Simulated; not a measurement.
**The substitutional impurity Mg_Li in LiF (Fm-3m) at charge 0**

How does the lattice of LiF (Fm-3m) respond to Mg_Li at charge 0, and which states lie at the filling edge? The model is a cell of 54 host atoms with 1 Li taken out and 1 Mg put in.

Main program and level: unnamed code; plane-wave PAW DFT, PBEsol; relaxation and single points of a defect supercell.

## 1. Set-up

The cell holds 54 atoms: 26 Li, 27 F and 1 Mg. Its edges and angles: a = 8.499 Å, b = 8.499 Å, c = 8.499 Å, α = 60.0°, β = 60.0°, γ = 60.0°. It derives from LiF (space group Fm-3m). Nearest the centre at fractional (0.667, 0.667, 0.333): Mg51 at 0.00 Å, F28 at 2.00 Å, F34 at 2.00 Å, F32 at 2.00 Å, F44 at 2.00 Å, F46 at 2.00 Å, F50 at 2.00 Å, Li13 at 2.83 Å.

Known beforehand: the electronic dielectric constant, 2.09, and the static one, 9.46, from a response run on this crystal (DFPT, PBEsol) at that run's own cell.

The cell's shortest repeat is 8.5 Å.

Spin is on, and the cell's moment is fixed at 1 μB.

## 2. Relaxing the atoms, PBEsol

Random displacements of about 0.05 Å break the site symmetry at the start, so that the relaxation can reach a distorted minimum if there is one. Forces are taken at one point at (¼, ¼, ¼). The electron count is odd, so at least one spin is unpaired; this run locks the moment at 1 μB.

Input file q0_M1.relax/input.yaml:

```yaml
crystal:
  lattice:
    - [0.0, 6.00988155, 6.00988155]
    - [6.00988155, 0.0, 6.00988155]
    - [6.00988155, 6.00988155, 0.0]
  atoms:
    - { symbol: Li, position: [0.0, 0.0, 0.0] }
    - { symbol: F, position: [0.16666667, 0.16666667, 0.16666667] }
    - { symbol: Li, position: [0.0, 0.0, 0.33333333] }
    - { symbol: F, position: [0.16666667, 0.16666667, 0.5] }
    - { symbol: Li, position: [0.0, 0.0, 0.66666667] }
    - { symbol: F, position: [0.16666667, 0.16666667, 0.83333333] }
    - { symbol: Li, position: [0.0, 0.33333333, 0.0] }
    - { symbol: F, position: [0.16666667, 0.5, 0.16666667] }
    - { symbol: Li, position: [0.0, 0.33333333, 0.33333333] }
    - { symbol: F, position: [0.16666667, 0.5, 0.5] }
    - { symbol: Li, position: [0.0, 0.33333333, 0.66666667] }
    - { symbol: F, position: [0.16666667, 0.5, 0.83333333] }
    - { symbol: Li, position: [0.0, 0.66666667, 0.0] }
    - { symbol: F, position: [0.16666667, 0.83333333, 0.16666667] }
    - { symbol: Li, position: [0.0, 0.66666667, 0.33333333] }
    - { symbol: F, position: [0.16666667, 0.83333333, 0.5] }
    - { symbol: Li, position: [0.0, 0.66666667, 0.66666667] }
    - { symbol: F, position: [0.16666667, 0.83333333, 0.83333333] }
    - { symbol: Li, position: [0.33333333, 0.0, 0.0] }
    - { symbol: F, position: [0.5, 0.16666667, 0.16666667] }
    - { symbol: Li, position: [0.33333333, 0.0, 0.33333333] }
    - { symbol: F, position: [0.5, 0.16666667, 0.5] }
    - { symbol: Li, position: [0.33333333, 0.0, 0.66666667] }
    - { symbol: F, position: [0.5, 0.16666667, 0.83333333] }
    - { symbol: Li, position: [0.33333333, 0.33333333, 0.0] }
    - { symbol: F, position: [0.5, 0.5, 0.16666667] }
    - { symbol: Li, position: [0.33333333, 0.33333333, 0.33333333] }
    - { symbol: F, position: [0.5, 0.5, 0.5] }
    - { symbol: Li, position: [0.33333333, 0.33333333, 0.66666667] }
    - { symbol: F, position: [0.5, 0.5, 0.83333333] }
    - { symbol: Li, position: [0.33333333, 0.66666667, 0.0] }
    - { symbol: F, position: [0.5, 0.83333333, 0.16666667] }
    - { symbol: Li, position: [0.33333333, 0.66666667, 0.33333333] }
    - { symbol: F, position: [0.5, 0.83333333, 0.5] }
    - { symbol: Li, position: [0.33333333, 0.66666667, 0.66666667] }
    - { symbol: F, position: [0.5, 0.83333333, 0.83333333] }
    - { symbol: Li, position: [0.66666667, 0.0, 0.0] }
    - { symbol: F, position: [0.83333333, 0.16666667, 0.16666667] }
    - { symbol: Li, position: [0.66666667, 0.0, 0.33333333] }
    - { symbol: F, position: [0.83333333, 0.16666667, 0.5] }
    - { symbol: Li, position: [0.66666667, 0.0, 0.66666667] }
    - { symbol: F, position: [0.83333333, 0.16666667, 0.83333333] }
    - { symbol: Li, position: [0.66666667, 0.33333333, 0.0] }
    - { symbol: F, position: [0.83333333, 0.5, 0.16666667] }
    - { symbol: Li, position: [0.66666667, 0.33333333, 0.33333333] }
    - { symbol: F, position: [0.83333333, 0.5, 0.5] }
    - { symbol: Li, position: [0.66666667, 0.33333333, 0.66666667] }
    - { symbol: F, position: [0.83333333, 0.5, 0.83333333] }
    - { symbol: Li, position: [0.66666667, 0.66666667, 0.0] }
    - { symbol: F, position: [0.83333333, 0.83333333, 0.16666667] }
    - { symbol: Mg, position: [0.66666667, 0.66666667, 0.33333333] }
    - { symbol: F, position: [0.83333333, 0.83333333, 0.5] }
    - { symbol: Li, position: [0.66666667, 0.66666667, 0.66666667] }
    - { symbol: F, position: [0.83333333, 0.83333333, 0.83333333] }
  host:
    repeats: [3, 3, 3]
    atoms:
      - { symbol: Li, position: [0.0, 0.0, 0.0] }
      - { symbol: F, position: [0.5, 0.5, 0.5] }
basis:
  ecutwfc: 420
  xc_grid: 2
hamiltonian:
  xc: pbesol
  pseudopotentials: { kind: paw, paw: { folder: soft_1 }, xc_functional: pbe }
kpoints:
  mp_grid: { grid: [1, 1, 1], shift: [0.25, 0.25, 0.25] }
magnetization:
  spin_polarized: true
  initial_magnetization: 1
  spin_locking: { lock_magnetization: hard }
scf:
  occupations: { method: fixed }
  max_iter: 80
output:
  forces: true
  charged_corrections:
    epsilon: 2.09
    static_epsilon: 9.46
    defect_position: [0.666667, 0.666667, 0.333333]
relax:
  f_tol: 0.02
  max_steps: 80
  random_displacement: { amplitude: 0.05, seed: 6236 }
checkpoint:
  write: "../q0_M1.relax.run"
  compress: false
  write_wavefunctions: true
  write_every: 100000
```

Launch:

```bash
dft run input.yaml --threads 4 --pin off --max-ram 7536MiB --backend cpu --events-out ev --progress --plain --runs-dir out
```

Numbers of over 12 decimals in the logs are rounded to 6 here.

The program printed:

```text
[... repeated set-up lines and file paths are left out, and long positions are rounded to six places ...]
Engine: dft, aarch64-unknown-linux-gnu
Pseudopotentials: kind: paw
Pseudopotential: Li, paw, valence charge 3, recommended cutoff 420 eV (normal), soft_1/Li.paw
Pseudopotential: F, paw, valence charge 7, recommended cutoff 420 eV (normal), soft_1/F.paw
Pseudopotential: Mg, paw, valence charge 10, recommended cutoff 420 eV (normal), soft_1/Mg.paw
Functional definition: PBEsol
  exchange = pbesol_x
  correlation = pbesol_c
Crystal: 54 atoms, lattice volume = 434.138 Å³
Basis set: ecut = 420 eV, 8441 PW (Γ), exchange–correlation on 120×120×120 points (8 copies of the dense FFT grid, shifted against one another)
Bands: 193, of which v1, the nominal top of the filled ones, is band 139 counted from 1 (138 counted from 0)
Symmetry: 1 space group operations
k-points: 1
Non-local potential: Li, projectors of the file, l = 0: 3, l = 1: 2, l = 2: 1
Non-local potential: F, projectors of the file, l = 0: 2, l = 1: 2, l = 2: 1
Non-local potential: Mg, projectors of the file, l = 0: 3, l = 1: 2, l = 2: 1
PAW form: soft (Blöchl's): semilocal exchange-correlation on the pseudo side does not see the compensation charge
PAW frozen core: F, regenerated for the run's functional, and the local potential with it (the file was generated under x = pbe(κ = 0.804, μ = 0.219515), c = pbe(β = 0.066725))
PAW frozen core: Mg, regenerated for the run's functional, and the local potential with it (the file was generated under x = pbe(κ = 0.804, μ = 0.219515), c = pbe(β = 0.066725))
PAW one-centre angular grid: Li, 110 points (default); XC on 64 Gauss nodes
PAW one-centre angular grid: F, 110 points (default); XC on 64 Gauss nodes
PAW one-centre angular grid: Mg, 110 points (default); XC on 64 Gauss nodes
Initial density: superposition of atomic densities (chi_scale 0.1, normalization cell, long waves kept (reshape's long-wave potential 0.43 eV rms))
Starting moments: Σ|m| = 1 μB on 54 of 54 sites
Initial wavefunctions: pseudopotential atomic-orbital guess
Functional: x = pbesol(κ = 0.804, μ = 0.123457), c = pbesol(β = 0.046)
SCF iter   1: F=—  HF=-28881.778921 eV  |F-HF|=—  |Δ(HF+E_count)|=         —  Δρ=4.00e-2 (↑3.81e-2 ↓4.00e-2)  dr2=1.80e1  dr2_m=8.31e-2  M=1.000 μB ∫|m|=1.008 μB  β_m=0.30  ethr=3.10e-3  ⟨swp⟩=5.0  Hψ=1172  notcnv=0  defer=98
preconditioner: auto → Resta (q_TF=auto, 2.531 Å⁻¹)  ε∞=3.3  [insulator: Δε(μ)=1.987 eV  Ē_g=15.009 eV  n_scr=112 (ndim 8)  ℏωp=22.8 eV  f_vac=0.000  ε∞_Penn≈3.3]
spin=Collinear: Resta preconditioning applied to the charge; magnetization (m = ρ↑ − ρ↓) channel mixes plain (no charge-response kernel on spin).
SCF iter   2: F=—  HF=-28880.948433 eV  |F-HF|=—  |Δ(HF+E_count)|=   8.30e-1  Δρ=2.60e-2 (↑2.41e-2 ↓2.60e-2)  dr2=7.53e0  dr2_m=3.29e-2  M=1.000 μB ∫|m|=1.008 μB  β_m=0.53  ethr=3.10e-3  ⟨swp⟩=2.5  Hψ=688  notcnv=0  defer=102
SCF iter   3: F=—  HF=-28881.432895 eV  |F-HF|=—  |Δ(HF+E_count)|=   4.84e-1  Δρ=7.50e-3 (↑6.88e-3 ↓7.50e-3)  dr2=6.85e-1  dr2_m=1.73e-3  M=1.000 μB ∫|m|=1.028 μB  β_m=0.61  ethr=2.72e-3  ⟨swp⟩=3.0  Hψ=651  notcnv=0  defer=94
SCF iter   4: F=—  HF=-28881.452125 eV  |F-HF|=—  |Δ(HF+E_count)|=   1.92e-2  Δρ=1.52e-3 (↑1.45e-3 ↓1.52e-3)  dr2=2.59e-2  dr2_m=1.03e-3  M=1.000 μB ∫|m|=1.044 μB  β_m=0.72  ethr=2.47e-4  ⟨swp⟩=2.0  Hψ=684  notcnv=0  defer=104
SCF iter   5: F=—  HF=-28881.467656 eV  |F-HF|=—  |Δ(HF+E_count)|=   1.55e-2  Δρ=4.04e-4 (↑3.94e-4 ↓4.04e-4)  dr2=1.37e-3  dr2_m=4.19e-5  M=1.000 μB ∫|m|=1.048 μB  β_m=0.86  ethr=9.34e-6  ⟨swp⟩=2.5  Hψ=577  notcnv=0  defer=105
SCF iter   6: F=—  HF=-28881.470040 eV  |F-HF|=—  |Δ(HF+E_count)|=   2.38e-3  Δρ=1.70e-4 (↑1.70e-4 ↓1.70e-4)  dr2=2.68e-4  dr2_m=9.68e-7  M=1.000 μB ∫|m|=1.049 μB  β_m=0.73  ethr=4.95e-7  ⟨swp⟩=2.0  Hψ=515  notcnv=0  defer=105
SCF iter   7: F=—  HF=-28881.469991 eV  |F-HF|=—  |Δ(HF+E_count)|=   4.93e-5  Δρ=3.72e-5 (↑3.72e-5 ↓3.49e-5)  dr2=1.34e-5  dr2_m=7.75e-7  M=1.000 μB ∫|m|=1.049 μB  β_m=0.83  ethr=9.67e-8  ⟨swp⟩=2.0  Hψ=511  notcnv=0  defer=105
SCF iter   8: F=-28881.470003 eV  HF=-28881.470003 eV  |F-HF|=1.94e-8  |Δ(HF+E_count)|=   1.16e-5  Δρ=5.73e-6 (↑5.73e-6 ↓5.67e-6)  dr2=6.30e-7  dr2_m=9.53e-9  M=1.000 μB ∫|m|=1.049 μB  ethr=3.61e-9  ⟨swp⟩=3.0  Hψ=942  notcnv=0
SCF 1 converged in 8 iterations: F = -28881.470003 eV  dr2 = 6.30e-7
  greatest PAW one-centre occupation: 1.000 electrons in one spin orbital (limit 2), on the Li atom at site 44 (counted from 0), in its partial waves of l = 0
relax step   1: F+E_penalty+E_count = -28881.47000252 eV  Δ(F+E_penalty+E_count) = +0.000e0 eV  max|allowed force component| = 5.783e-1 eV/Å  Δτ_max = 0.0000 Å  (8 SCF iters, dr2 threshold 1.00e-5 eV, accepted)
[... the SCF cycles and remarks between the steps are left out from here to the last step ...]
relax step   2: F+E_penalty+E_count = -28881.76717527 eV  Δ(F+E_penalty+E_count) = -2.972e-1 eV  max|allowed force component| = 3.366e-1 eV/Å  Δτ_max = 0.0554 Å  (5 SCF iters, dr2 threshold 2.09e-5 eV, accepted)
relax step   3: F+E_penalty+E_count = -28881.96340862 eV  Δ(F+E_penalty+E_count) = -1.962e-1 eV  max|allowed force component| = 3.656e-2 eV/Å  Δτ_max = 0.0775 Å  (6 SCF iters, dr2 threshold 7.08e-6 eV, accepted)
SCF iter   1: F=—  HF=-28881.963873 eV  |F-HF|=—  |Δ(HF+E_count)|=         —  Δρ=3.83e-4 (↑3.73e-4 ↓3.83e-4)  dr2=1.16e-3  dr2_m=5.73e-5  M=1.000 μB ∫|m|=1.050 μB  β_m=0.30  ethr=4.47e-6  ⟨swp⟩=5.0  Hψ=751  notcnv=0  defer=105
SCF iter   2: F=—  HF=-28881.963927 eV  |F-HF|=—  |Δ(HF+E_count)|=   5.32e-5  Δρ=2.74e-4 (↑2.57e-4 ↓2.74e-4)  dr2=6.12e-4  dr2_m=2.67e-5  M=1.000 μB ∫|m|=1.050 μB  β_m=0.65  ethr=4.20e-7  ⟨swp⟩=1.0  Hψ=402  notcnv=0  defer=105
SCF iter   3: F=—  HF=-28881.963965 eV  |F-HF|=—  |Δ(HF+E_count)|=   3.83e-5  Δρ=4.45e-5 (↑3.77e-5 ↓4.45e-5)  dr2=2.56e-5  dr2_m=1.92e-7  M=1.000 μB ∫|m|=1.050 μB  β_m=0.61  ethr=2.21e-7  ⟨swp⟩=2.0  Hψ=542  notcnv=0  defer=98
SCF iter   4: F=—  HF=-28881.964548 eV  |F-HF|=—  |Δ(HF+E_count)|=   5.83e-4  Δρ=1.72e-5 (↑1.72e-5 ↓1.69e-5)  dr2=2.88e-6  dr2_m=2.11e-7  M=1.000 μB ∫|m|=1.050 μB  β_m=0.80  ethr=9.23e-9  ⟨swp⟩=2.0  Hψ=511  notcnv=0  defer=92
iter 5 did not close the SCF: its close was put off for a magnetic moment that had not settled (scf_convergence_deferred on its scf_iter line)
SCF iter   5: F=-28881.964548 eV  HF=-28881.964548 eV  |F-HF|=8.65e-9  |Δ(HF+E_count)|=   3.41e-7  Δρ=2.60e-6 (↑2.50e-6 ↓2.60e-6)  dr2=9.57e-8  dr2_m=1.35e-9  M=1.000 μB ∫|m|=1.050 μB  β_m=0.87  ethr=3.61e-11  ⟨swp⟩=3.0  Hψ=1211  notcnv=0
SCF iter   6: F=-28881.964548 eV  HF=-28881.964548 eV  |F-HF|=2.13e-8  |Δ(HF+E_count)|=   2.19e-8  Δρ=1.73e-6 (↑1.66e-6 ↓1.73e-6)  dr2=2.86e-8  dr2_m=1.44e-10  M=1.000 μB ∫|m|=1.050 μB  ethr=3.45e-11  ⟨swp⟩=2.0  Hψ=969  notcnv=0
SCF 4 converged in 6 iterations: F = -28881.964548 eV  dr2 = 2.86e-8
relax step   4: F+E_penalty+E_count = -28881.96454789 eV  Δ(F+E_penalty+E_count) = -1.139e-3 eV  max|allowed force component| = 1.664e-2 eV/Å  Δτ_max = 0.0092 Å  (6 SCF iters, accepted)
NSCF: frozen V_eff on 1 k-points
the band table was solved once a step of the walk had ended and its energy, with any forces and stress, was formed, with the checks that follow a solve (1837 applications of the Hamiltonian). They found nothing against the state; [...]
SCF converged after 6 iterations
Stability checked in part: among states of this total moment the steps that led to this state did not find it unstable. No probe was made; neither looks for a lower state of another moment (fixed_total_moment; see scf.lower_state_search)
Magnetization: 1.0000 μB (139.0000 up, 138.0000 down)
Absolute magnetization: 1.0506 μB (∫|ρ↑−ρ↓|, with the PAW one-centre terms)
Spin contamination: 0.0007 ħ² per cell (⟨S²⟩ above its minimum at these occupations)
Per-site moments (μB) at R_I (Å): [(0.0032234, 0.811231), (0.000779297, 0.807111), (0.00230523, 0.820394), [... 51 left out ...]
Free energy (F): -28881.964548 eV
Harris-Foulkes:  -28881.964548 eV  (|F-HF|=2.13e-8)
Internal energy: -28881.964548 eV  (E = F + TS)
E sigma→0 (E₀):  -28881.964548 eV
Fermi energy:    9.788550 (↑ 9.788550, ↓ 1.201700) eV
--- Per-component energies (eV) ---
  E_band       = -3350.998778
  E_kinetic    = 5888.412522
  E_local      = -18953.354448  (includes V_loc(G=0)·N_el)
  E_nonlocal   = 2054.968051
  E_hartree    = 6559.682031
  E_xc         = -2338.373624
  E_vxc        = -3021.245475  (∫ρ·V_xc dr)
  E_paw        = -6231.907240  (= ΣΔE_a)
  E_vpaw       = -2439.164275  (= ΣTr[D̂ρ^β])
  E_aug_tail   = 0.026650  (compensation charges beyond the density's cutoff)
  E_ewald      = -15862.623303
  E_core_change = 1.204814  (= ΣΔE_core)
  E_smearing   = -0.000000  (= −TS)
  E_closure    = -0.000000  (closes the sum)
  Σ components = -28881.964548   (vs F -28881.964548, Δ=0.00e0)
--- Forces (eV/Å), atoms counted from 1 ---
  atom   1  Li     0.00351357    -0.00057461    -0.00116777
  atom   2  F     -0.00108382    -0.00118736     0.00203913
  [... 25 atoms left out ...]
  atom  28  F      0.00602030    -0.00581990    -0.01663550
  [... 3 atoms left out ...]
  atom  32  F     -0.00971564    -0.01613339    -0.00749778
  [... 1 atom left out ...]
  atom  34  F      0.01470334     0.01103482    -0.00514081
  atom  35  Li    -0.00561019    -0.00115056     0.00550727
  [... 8 atoms left out ...]
  atom  44  F     -0.01603668    -0.01050488     0.00746503
  [... 1 atom left out ...]
  atom  46  F      0.00936382     0.01487085     0.00611254
  atom  47  Li    -0.00333966    -0.00032444     0.00148822
  [... 2 atoms left out ...]
  atom  50  F     -0.00631435     0.00500329     0.01398871
  atom  51  Mg     0.00133546     0.00013276    -0.00089301
  [... 1 atom left out ...]
  atom  53  Li    -0.00718093    -0.00644477     0.00189644
  [... 1 atom left out ...]
  max |Σ_I F_I| component: 1.53e-5 eV/Å
--- Band table (eV) ---
  k-point 0 ↑: bands = ["-68.9365", "-38.8742", "-38.8488", "-38.8460", [... 185 left out ...] "18.4863", "18.6250", "19.0262", "19.0553"]
  k-point 0 ↓: bands = ["-68.8905", "-38.8606", "-38.8333", "-38.8306", [... 185 left out ...] "18.5761", "18.7432", "19.1261", "19.2087"]
--- Relaxed structure (4 steps of the walk, 4 accepted, 0 SCFs on fresh bases) ---
  F+E_penalty+E_count = -28881.96454789 eV   max|allowed force component| = 1.664e-2 eV/Å
  atoms:
    - { symbol: Li, position: [0.001306, 0.001227, -0.001210] }
    - { symbol: F, position: [0.166298, 0.166209, 0.166550] }
    [... 25 atoms left out ...]
    - { symbol: F, position: [0.495341, 0.494789, 0.504522] }
    [... 3 atoms left out ...]
    - { symbol: F, position: [0.495059, 0.837551, 0.162442] }
    [... 1 atom left out ...]
    - { symbol: F, position: [0.495317, 0.837972, 0.504633] }
    - { symbol: Li, position: [0.324326, 0.666348, 0.675682] }
    [... 8 atoms left out ...]
    - { symbol: F, position: [0.837284, 0.494610, 0.162820] }
    [... 1 atom left out ...]
    - { symbol: F, position: [0.837708, 0.495069, 0.504946] }
    - { symbol: Li, position: [0.666328, 0.324500, 0.675550] }
    [... 2 atoms left out ...]
    - { symbol: F, position: [0.837437, 0.837866, 0.162834] }
    - { symbol: Mg, position: [0.666412, 0.666302, 0.333654] }
    [... 1 atom left out ...]
    - { symbol: Li, position: [0.666324, 0.666256, 0.675540] }
    [... 1 atom left out ...]
```

Wall time 30 s (4 threads of Arm Neoverse V1, shared host); peak memory 1.2 GiB.

Step by step:

```csv
step,energy less that of the first step (eV),largest force component (eV/Å)
1,0.0000,0.5783
2,-0.2972,0.3366
3,-0.4934,0.0366
4,-0.4945,0.0166
```

The atoms that moved most (Å, from the sites as typed, ahead of the random displacement, the mean shift of all atoms taken out):

```csv
atom,dx,dy,dz,length
Li35,0.052,0.000,-0.052,0.074
Li13,-0.052,0.000,0.052,0.073
Li49,-0.051,-0.051,0.000,0.072
Li47,0.000,0.051,-0.051,0.072
Li37,0.000,-0.051,0.051,0.072
Li53,0.051,0.051,-0.001,0.072
Li21,0.051,-0.051,0.000,0.072
Li15,0.000,0.051,0.051,0.072
```

The largest force component ends at 0.0166 eV/Å, within the tolerance of 0.02 eV/Å. The energy fell by 0.49 eV, counted from the randomly displaced start.

Neighbours of Mg51 at the end:

```csv
atom,distance (Å)
F44,2.059
F32,2.059
F28,2.059
F46,2.059
F50,2.059
F34,2.059
Li39,2.903
Li45,2.904
Li15,2.905
Li9,2.905
Li33,2.905
Li37,2.905
Li21,2.905
Li53,2.905
Li47,2.905
Li49,2.905
```

(Part 1 of 2 ends here.)

[Logs are printed without paths, hosts, clocks, repeated set-up lines and the standing remarks that a program may print on its own settings, such as how far it seeks lower states.]

[Hosts, paths, dates, database ids (printed as entryN), source tags and the programs' standing remarks are cut or masked in the printed files.]

[A defect's name tells the site on which it was built; relaxed atoms can leave that site.]

[For some hosts the program warned that the k-mesh of the response run may be too coarse for force constants and the static dielectric constant; such warnings are not shown here.]
